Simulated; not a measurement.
## The substitutional impurity Si_Cd in CdS (F-43m) at charge 0

Aim: the structure, spin and electronic states of Si_Cd in CdS (F-43m) with charge 0. The model is a cell of 54 host atoms with 1 Cd taken out and 1 Si put in.

Calculated with an electronic-structure code; plane-wave PAW DFT, r2SCAN and PBEsol; relaxation and single points of a defect supercell.

### 1. Set-up

The cell holds 54 atoms: 26 Cd, 27 S and 1 Si. Its edges and angles: a = 12.471 Å, b = 12.471 Å, c = 12.471 Å, α = 60.0°, β = 60.0°, γ = 60.0°. It derives from CdS (space group F-43m). Nearest the centre at fractional (0.667, 0.333, 0.667): Si47 at 0.00 Å, S40 at 2.55 Å, S28 at 2.55 Å, S22 at 2.55 Å, S24 at 2.55 Å, Cd37 at 4.16 Å, Cd51 at 4.16 Å, Cd45 at 4.16 Å.

Coordinates:

```xyz
54
Lattice="0.0000 8.8180 8.8180 8.8180 0.0000 8.8180 8.8180 8.8180 0.0000" Properties=species:S:1:pos:R:3 pbc="T T T"
Cd    0.0000    0.0000    0.0000
S     4.4090    4.4090    4.4090
Cd    2.9393    2.9393    0.0000
S     7.3484    7.3484    4.4090
Cd    5.8787    5.8787    0.0000
S    10.2877   10.2877    4.4090
Cd    2.9393    0.0000    2.9393
S     7.3484    4.4090    7.3484
Cd    5.8787    2.9393    2.9393
S    10.2877    7.3484    7.3484
Cd    8.8180    5.8787    2.9393
S    13.2270   10.2877    7.3484
Cd    5.8787    0.0000    5.8787
S    10.2877    4.4090   10.2877
Cd    8.8180    2.9393    5.8787
S    13.2270    7.3484   10.2877
Cd   11.7574    5.8787    5.8787
S    16.1664   10.2877   10.2877
Cd    0.0000    2.9393    2.9393
S     4.4090    7.3484    7.3484
Cd    2.9393    5.8787    2.9393
S     7.3484   10.2877    7.3484
Cd    5.8787    8.8180    2.9393
S    10.2877   13.2270    7.3484
Cd    2.9393    2.9393    5.8787
S     7.3484    7.3484   10.2877
Cd    5.8787    5.8787    5.8787
S    10.2877   10.2877   10.2877
Cd    8.8180    8.8180    5.8787
S    13.2270   13.2270   10.2877
Cd    5.8787    2.9393    8.8180
S    10.2877    7.3484   13.2270
Cd    8.8180    5.8787    8.8180
S    13.2270   10.2877   13.2270
Cd   11.7574    8.8180    8.8180
S    16.1664   13.2270   13.2270
Cd    0.0000    5.8787    5.8787
S     4.4090   10.2877   10.2877
Cd    2.9393    8.8180    5.8787
S     7.3484   13.2270   10.2877
Cd    5.8787   11.7574    5.8787
S    10.2877   16.1664   10.2877
Cd    2.9393    5.8787    8.8180
S     7.3484   10.2877   13.2270
Cd    5.8787    8.8180    8.8180
S    10.2877   13.2270   13.2270
Si    8.8180   11.7574    8.8180
S    13.2270   16.1664   13.2270
Cd    5.8787    5.8787   11.7574
S    10.2877   10.2877   16.1664
Cd    8.8180    8.8180   11.7574
S    13.2270   13.2270   16.1664
Cd   11.7574   11.7574   11.7574
S    16.1664   16.1664   16.1664
```

Screening for the image-charge correction: ε∞ = 6.49, ε0 = 10.34, computed on the host (DFPT, PBEsol, on the r2SCAN cell), and a cell off the functional's own equilibrium shifts the ionic part.

The cell's shortest repeat is 12.5 Å.

### 2. Geometry, r2SCAN

Random displacements of about 0.05 Å break the site symmetry at the start, so that the relaxation can reach a distorted minimum if there is one. Forces are taken at one point at (¼, ¼, ¼).

q0.relax/input.yaml reads:

```yaml
crystal:
  lattice:
    - [0.0, 2.93934313, 2.93934313]
    - [2.93934313, 0.0, 2.93934313]
    - [2.93934313, 2.93934313, 0.0]
  atoms:
    - { symbol: Cd, position: [0.0, 0.0, 0.0] }
    - { symbol: S, position: [0.75, 0.75, 0.75] }
  supercell: [3, 3, 3]
  defects: [{ substitution: { at: 46, symbol: Si } }]
basis:
  ecutwfc: 500
  xc_grid: 2
hamiltonian:
  xc: r2scan
  pseudopotentials: { kind: paw, paw: { folder: soft_1 } }
kpoints:
  mp_grid: { grid: [1, 1, 1], shift: [0.25, 0.25, 0.25] }
scf:
  occupations: { method: fixed }
  max_iter: 60
output:
  forces: true
  charged_corrections: { epsilon: 6.49, static_epsilon: 10.34 }
relax:
  f_tol: 0.02
  max_steps: 80
  random_displacement: { amplitude: 0.05, seed: 9886 }
checkpoint:
  write: "../q0.relax.run"
  compress: false
  write_wavefunctions: true
  write_every: 100000
```

On the command line:

```bash
$ dft run input.yaml --threads 4 --pin off --max-ram 15073MiB --backend cpu --events-out ev --progress --plain --runs-dir out
```

Numbers of over 12 decimals in the logs are rounded to 6 here.

Output:

```text
[... repeated set-up lines and file paths are left out, and long positions are rounded to six places ...]
Engine: dft, aarch64-unknown-linux-gnu
Pseudopotentials: kind: paw
Pseudopotential: Cd, paw, valence charge 20, recommended cutoff 500 eV (meta_gga), soft_1/Cd.paw
Pseudopotential: S, paw, valence charge 6, recommended cutoff 500 eV (meta_gga), soft_1/S.paw
Pseudopotential: Si, paw, valence charge 4, recommended cutoff 500 eV (meta_gga), soft_1/Si.paw
Functional definition: r2SCAN
  parameter k0 = 0.174
  parameter k1 = 0.065
  parameter a1 = 4.9479
  exchange = r2scan_x(k0 = k0, k1 = k1, a1 = a1)
  correlation = r2scan_c
Crystal: 54 atoms, lattice volume = 1371.338 Å³
Basis set: ecut = 500 eV, 34717 PW (Γ), exchange–correlation on 192×192×192 points (8 copies of the dense FFT grid, shifted against one another)
Bands: 412, of which v1, the nominal top of the filled ones, is band 343 counted from 1 (342 counted from 0)
Symmetry: 1 space group operations
k-points: 1
Non-local potential: Cd, projectors of the file, l = 0: 3, l = 1: 2, l = 2: 2, l = 3: 1
Non-local potential: S, projectors of the file, l = 0: 2, l = 1: 2, l = 2: 1
Non-local potential: Si, projectors of the file, l = 0: 2, l = 1: 2, l = 2: 1
PAW form: soft (Blöchl's): semilocal exchange-correlation on the pseudo side does not see the compensation charge
PAW frozen core: Cd, regenerated for the run's functional (the file was generated under x = pbe(κ = 0.804, μ = 0.219515), c = pbe(β = 0.066725))
PAW frozen core: S, regenerated for the run's functional (the file was generated under x = pbe(κ = 0.804, μ = 0.219515), c = pbe(β = 0.066725))
PAW frozen core: Si, regenerated for the run's functional (the file was generated under x = pbe(κ = 0.804, μ = 0.219515), c = pbe(β = 0.066725))
PAW one-centre angular grid: Cd, 590 points (default); XC on 160 Gauss nodes
PAW one-centre angular grid: S, 302 points (default); XC on 160 Gauss nodes
PAW one-centre angular grid: Si, 302 points (default); XC on 160 Gauss nodes
Initial density: superposition of atomic densities (chi_scale 0.1, normalization cell, long waves kept (reshape's long-wave potential 0.13 eV rms))
Initial wavefunctions: pseudopotential atomic-orbital guess
Functional: x = r2scan, c = r2scan; τ floored in thin density (d = 2e-4 eV/Å³)
iter 1 solved again at ethr=2.04e-3 eV; its pass at ethr=3.10e-3 eV (dr2=1.40e1 eV) is discarded
SCF iter   1: F=—  HF=-240109.718375 eV  |F-HF|=—  |Δ(HF+E_count)|=         —  Δρ=3.19e-2  dr2=1.39e1  dr2_τ=4.42e-1  ethr=2.04e-3  ⟨swp⟩=1.0  Hψ=1650  notcnv=0  defer=61
preconditioner: auto → Resta (q_TF=auto, 2.431 Å⁻¹)  ε∞=4.2  [insulator: Δε(μ)=0.678 eV  Ē_g=12.173 eV  n_scr=330 (ndim 8)  ℏωp=21.9 eV  f_vac=0.071  ε∞_Penn≈4.2]
SCF iter   2: F=—  HF=-240108.622740 eV  |F-HF|=—  |Δ(HF+E_count)|=    1.10e0  Δρ=1.59e-2  dr2=2.95e0  dr2_τ=2.47e-1  ethr=2.02e-3  ⟨swp⟩=4.0  Hψ=1055  notcnv=0  defer=65
SCF iter   3: F=—  HF=-240109.162860 eV  |F-HF|=—  |Δ(HF+E_count)|=   5.40e-1  Δρ=5.56e-3  dr2=4.00e-1  dr2_τ=9.65e-3  ethr=4.30e-4  ⟨swp⟩=2.0  Hψ=504  notcnv=0  defer=67
SCF iter   4: F=—  HF=-240109.221032 eV  |F-HF|=—  |Δ(HF+E_count)|=   5.82e-2  Δρ=9.95e-4  dr2=1.55e-2  dr2_τ=9.65e-4  ethr=5.83e-5  ⟨swp⟩=4.0  Hψ=694  notcnv=0  defer=67
SCF iter   5: F=—  HF=-240109.226809 eV  |F-HF|=—  |Δ(HF+E_count)|=   5.78e-3  Δρ=3.51e-4  dr2=2.19e-3  dr2_τ=1.07e-4  ethr=2.26e-6  ⟨swp⟩=2.0  Hψ=560  notcnv=0  defer=67
SCF iter   6: F=—  HF=-240109.226900 eV  |F-HF|=—  |Δ(HF+E_count)|=   9.10e-5  Δρ=1.15e-4  dr2=1.98e-4  dr2_τ=1.14e-5  ethr=3.20e-7  ⟨swp⟩=2.0  Hψ=653  notcnv=0  defer=67
SCF iter   7: F=—  HF=-240109.226953 eV  |F-HF|=—  |Δ(HF+E_count)|=   5.33e-5  Δρ=2.61e-5  dr2=1.34e-5  dr2_τ=1.45e-6  ethr=2.89e-8  ⟨swp⟩=2.0  Hψ=665  notcnv=0  defer=67
SCF iter   8: F=-240109.226957 eV  HF=-240109.226957 eV  |F-HF|=1.77e-7  |Δ(HF+E_count)|=   3.44e-6  Δρ=8.62e-6  dr2=1.12e-6  dr2_τ=7.10e-8  ethr=1.46e-9  ⟨swp⟩=4.0  Hψ=1326  notcnv=0
SCF 1 converged in 8 iterations: F = -240109.226957 eV  dr2 = 1.12e-6
  greatest PAW one-centre occupation: 1.002 electrons in one spin orbital (limit 2), on the Cd atom at site 10 (counted from 0), in its partial waves of l = 0
relax step   1: F+E_penalty+E_count = -240109.22695694 eV  Δ(F+E_penalty+E_count) = +0.000e0 eV  max|allowed force component| = 5.763e-1 eV/Å  Δτ_max = 0.0000 Å  (8 SCF iters, dr2 threshold 1.00e-5 eV, accepted)
[... the SCF cycles and remarks between the steps are left out from here to the last step ...]
relax step   2: F+E_penalty+E_count = -240109.66521120 eV  Δ(F+E_penalty+E_count) = -4.383e-1 eV  max|allowed force component| = 3.619e-1 eV/Å  Δτ_max = 0.1167 Å  (7 SCF iters, dr2 threshold 2.08e-5 eV, accepted)
relax step   3: F+E_penalty+E_count = -240109.77708911 eV  Δ(F+E_penalty+E_count) = -1.119e-1 eV  max|allowed force component| = 2.388e-1 eV/Å  Δτ_max = 0.1277 Å  (6 SCF iters, dr2 threshold 8.18e-6 eV, accepted)
relax step   4: F+E_penalty+E_count = -240109.94441410 eV  Δ(F+E_penalty+E_count) = -1.673e-1 eV  max|allowed force component| = 4.178e-1 eV/Å  Δτ_max = 0.1953 Å  (6 SCF iters, dr2 threshold 2.25e-5 eV, accepted)
relax step   5: F+E_penalty+E_count = -240109.92655430 eV  Δ(F+E_penalty+E_count) = +1.786e-2 eV  max|allowed force component| = 7.756e-1 eV/Å  Δτ_max = 0.1965 Å  (6 SCF iters, dr2 threshold 7.60e-5 eV, rejected (line search))
relax step   6: F+E_penalty+E_count = -240110.07253466 eV  Δ(F+E_penalty+E_count) = -1.281e-1 eV  max|allowed force component| = 2.303e-1 eV/Å  Δτ_max = 0.0945 Å  (8 SCF iters, accepted)
relax step   7: F+E_penalty+E_count = -240110.12223644 eV  Δ(F+E_penalty+E_count) = -4.970e-2 eV  max|allowed force component| = 8.709e-2 eV/Å  Δτ_max = 0.0834 Å  (6 SCF iters, dr2 threshold 1.61e-5 eV, accepted)
relax step   8: F+E_penalty+E_count = -240110.13074905 eV  Δ(F+E_penalty+E_count) = -8.513e-3 eV  max|allowed force component| = 4.064e-2 eV/Å  Δτ_max = 0.0254 Å  (6 SCF iters, dr2 threshold 1.08e-6 eV, accepted)
relax step   9: F+E_penalty+E_count = -240110.13139234 eV  Δ(F+E_penalty+E_count) = -6.433e-4 eV  max|allowed force component| = 4.590e-2 eV/Å  Δτ_max = 0.0181 Å  (7 SCF iters, accepted)
relax step  10: F+E_penalty+E_count = -240110.13250828 eV  Δ(F+E_penalty+E_count) = -1.116e-3 eV  max|allowed force component| = 1.327e-2 eV/Å  Δτ_max = 0.0097 Å  (6 SCF iters, dr2 threshold 4.59e-7 eV, accepted)
iter 1 solved again at ethr=6.83e-12 eV; its pass at ethr=3.10e-3 eV (dr2=4.69e-8 eV) is discarded
SCF iter   1: F=—  HF=-240110.132508 eV  |F-HF|=—  |Δ(HF+E_count)|=         —  Δρ=1.38e-6  dr2=4.72e-8  dr2_τ=1.62e-9  ethr=6.83e-12  ⟨swp⟩=1.0  Hψ=1077  notcnv=0  defer=64
SCF iter   2: F=-240110.132508 eV  HF=-240110.132508 eV  |F-HF|=1.75e-9  |Δ(HF+E_count)|=   6.02e-9  Δρ=6.83e-7  dr2=1.52e-8  dr2_τ=3.34e-10  ethr=6.83e-12  ⟨swp⟩=3.0  Hψ=998  notcnv=0
SCF 11 converged in 2 iterations: F = -240110.132508 eV  dr2 = 1.52e-8
relax step  11: F+E_penalty+E_count = -240110.13250829 eV  Δ(F+E_penalty+E_count) = -1.094e-8 eV  max|allowed force component| = 1.327e-2 eV/Å  Δτ_max = 0.0000 Å  (2 SCF iters, accepted)
NSCF: frozen V_eff on 1 k-points
the band table was solved once a step of the walk had ended and its energy, with any forces and stress, was formed, with the checks that follow a solve (1700 applications of the Hamiltonian). They found nothing against the state; [...]
iter 1 solved again at ethr=2.24e-12 eV; its pass at ethr=3.10e-3 eV (dr2=1.54e-8 eV) is discarded
SCF iter   1: F=—  HF=-240110.132508 eV  |F-HF|=—  |Δ(HF+E_count)|=         —  Δρ=6.82e-7  dr2=1.52e-8  dr2_τ=3.33e-10  ethr=2.24e-12  ⟨swp⟩=2.0  Hψ=1344  notcnv=0
SCF iter   2: F=-240110.132508 eV  HF=-240110.132508 eV  |F-HF|=2.04e-10  |Δ(HF+E_count)|=  5.24e-10  Δρ=4.55e-7  dr2=6.95e-9  dr2_τ=9.28e-11  ethr=2.21e-12  ⟨swp⟩=2.0  Hψ=759  notcnv=0
SCF 12 converged in 2 iterations: F = -240110.132508 eV  dr2 = 6.95e-9
NSCF: frozen V_eff on 1 k-points
the band table was solved once a step of the walk had ended and its energy, with any forces and stress, was formed, with the checks that follow a solve (1181 applications of the Hamiltonian). They found nothing against the state; [...]
SCF converged after 2 iterations
Free energy (F): -240110.132508 eV
Harris-Foulkes:  -240110.132508 eV  (|F-HF|=2.04e-10)
Internal energy: -240110.132508 eV  (E = F + TS)
E sigma→0 (E₀):  -240110.132508 eV
Fermi energy:    7.982684 eV
--- Per-component energies (eV) ---
  E_band       = -14123.377913
  E_kinetic    = 14337.320220
  E_local      = -107608.212139  (includes V_loc(G=0)·N_el)
  E_nonlocal   = 4109.719859
  E_hartree    = 48979.780886
  E_xc         = -6177.355395
  E_vxc        = -8080.062412  (∫ρ·V_xc dr)
  E_paw        = -124349.453688  (= ΣΔE_a)
  E_vpaw       = -15344.347493  (= ΣTr[D̂ρ^β])
  E_aug_tail   = 0.000391  (compensation charges beyond the density's cutoff)
  E_vtau       = 502.642102  (kinetic-family band-sum trace: ∫τ·v_τ [+ j·A + Jᵃ·Aᵃ] dr)
  E_ewald      = -69384.208624
  E_core_change = -17.724018  (= ΣΔE_core)
  E_smearing   = -0.000000  (= −TS)
  E_closure    = 0.000000  (closes the sum)
  Σ components = -240110.132508   (vs F -240110.132508, Δ=0.00e0)
--- Forces (eV/Å), atoms counted from 1 ---
  atom   1  Cd     0.00006600    -0.00118596     0.00009511
  atom   2  S     -0.00007307     0.00136352    -0.00050175
  [... 19 atoms left out ...]
  atom  22  S      0.00242311     0.00310511     0.00205478
  [... 1 atom left out ...]
  atom  24  S      0.00612150     0.00687912    -0.00611638
  atom  25  Cd    -0.00155977    -0.00043153     0.00206279
  [... 2 atoms left out ...]
  atom  28  S      0.00516013    -0.00372299     0.00437051
  [... 8 atoms left out ...]
  atom  37  Cd    -0.00170726    -0.00191885     0.00279507
  [... 2 atoms left out ...]
  atom  40  S     -0.00590664     0.00644737     0.00641487
  atom  41  Cd     0.00138486    -0.00099341     0.00115484
  [... 1 atom left out ...]
  atom  43  Cd     0.00103547     0.00160102     0.00202010
  [... 3 atoms left out ...]
  atom  47  Si    -0.01146832    -0.01317588    -0.01110921
  [... 5 atoms left out ...]
  atom  53  Cd     0.00090671     0.00223677     0.00132462
  [... 1 atom left out ...]
  max |Σ_I F_I| component: 5.08e-3 eV/Å
--- Band table (eV) ---
  k-point 0: bands = ["-97.9449", "-97.9448", "-97.9448", "-97.9377", [... 404 left out ...] "13.7794", "13.7796", "13.7934", "13.8333"]
--- Relaxed structure (11 steps of the walk, 10 accepted, 0 SCFs on fresh bases) ---
  F+E_penalty+E_count = -240110.13250829 eV   max|allowed force component| = 1.327e-2 eV/Å
  atoms:
    - { symbol: Cd, position: [0.000825, -0.000879, 0.000687] }
    - { symbol: S, position: [0.249954, 0.251192, 0.249757] }
    [... 19 atoms left out ...]
    - { symbol: S, position: [0.595678, 0.263389, 0.595477] }
    [... 1 atom left out ...]
    - { symbol: S, position: [0.594570, 0.262257, 0.882097] }
    - { symbol: Cd, position: [0.330927, 0.335546, -0.001291] }
    [... 2 atoms left out ...]
    - { symbol: S, position: [0.594556, 0.549994, 0.594436] }
    [... 8 atoms left out ...]
    - { symbol: Cd, position: [0.667886, -0.001438, -0.001201] }
    [... 2 atoms left out ...]
    - { symbol: S, position: [0.882245, 0.262291, 0.594440] }
    - { symbol: Cd, position: [0.668851, -0.002051, 0.668716] }
    [... 1 atom left out ...]
    - { symbol: Cd, position: [0.667775, 0.335440, -0.001662] }
    [... 3 atoms left out ...]
    - { symbol: Si, position: [0.667007, 0.334727, 0.666863] }
    [... 5 atoms left out ...]
    - { symbol: Cd, position: [0.667784, 0.666214, 0.667658] }
    [... 1 atom left out ...]
```

Run time: 6.3 min. Hardware: 4 threads of Arm Neoverse V2, shared host; peak memory 4.4 GiB.

The steps of the relaxation:

```tsv
step	energy less that of the first step (eV)	largest force component (eV/Å)
1	0.0000	0.5763
2	-0.4383	0.3619
3	-0.5501	0.2388
4	-0.7175	0.4178
5	-0.6996	0.7756
6	-0.8456	0.2303
7	-0.8953	0.0871
8	-0.9038	0.0406
9	-0.9044	0.0459
10	-0.9056	0.0133
11	-0.9056	0.0133
```

Relaxation step 5 was tried and not accepted.

The atoms that moved most (Å, from the sites as typed, ahead of the random displacement, the mean shift of all atoms taken out):

```tsv
atom	dx	dy	dz	length
S22	0.220	0.220	0.221	0.381
S24	-0.202	-0.202	0.201	0.349
S40	0.201	-0.202	-0.201	0.349
S28	-0.201	0.201	-0.201	0.348
Cd45	-0.006	-0.006	0.041	0.042
Cd41	-0.005	0.041	-0.005	0.042
Cd29	0.040	-0.006	-0.005	0.041
Cd35	0.003	-0.008	-0.029	0.030
```

The largest force component ends at 0.0133 eV/Å, within the tolerance of 0.02 eV/Å. The energy fell by 0.91 eV, counted from the randomly displaced start.

Neighbours of Si47 at the end:

```tsv
atom	distance (Å)
S22	2.180
S24	2.192
S40	2.192
S28	2.192
Cd43	4.143
Cd53	4.144
Cd11	4.144
Cd51	4.164
Cd35	4.165
Cd5	4.165
Cd25	4.165
Cd9	4.165
Cd37	4.166
Cd41	4.177
Cd29	4.177
Cd45	4.178
```

[end of part 1 of 2]

[Logs are printed without paths, hosts, clocks, repeated set-up lines and the standing remarks that a program may print on its own settings, such as how far it seeks lower states.]

[Hosts, paths, dates, database ids (printed as entryN), source tags and the programs' standing remarks are cut or masked in the printed files.]

[A defect's name tells the site on which it was built; relaxed atoms can leave that site.]

[For some hosts the program warned that the k-mesh of the response run may be too coarse for force constants and the static dielectric constant; such warnings are not shown here.]
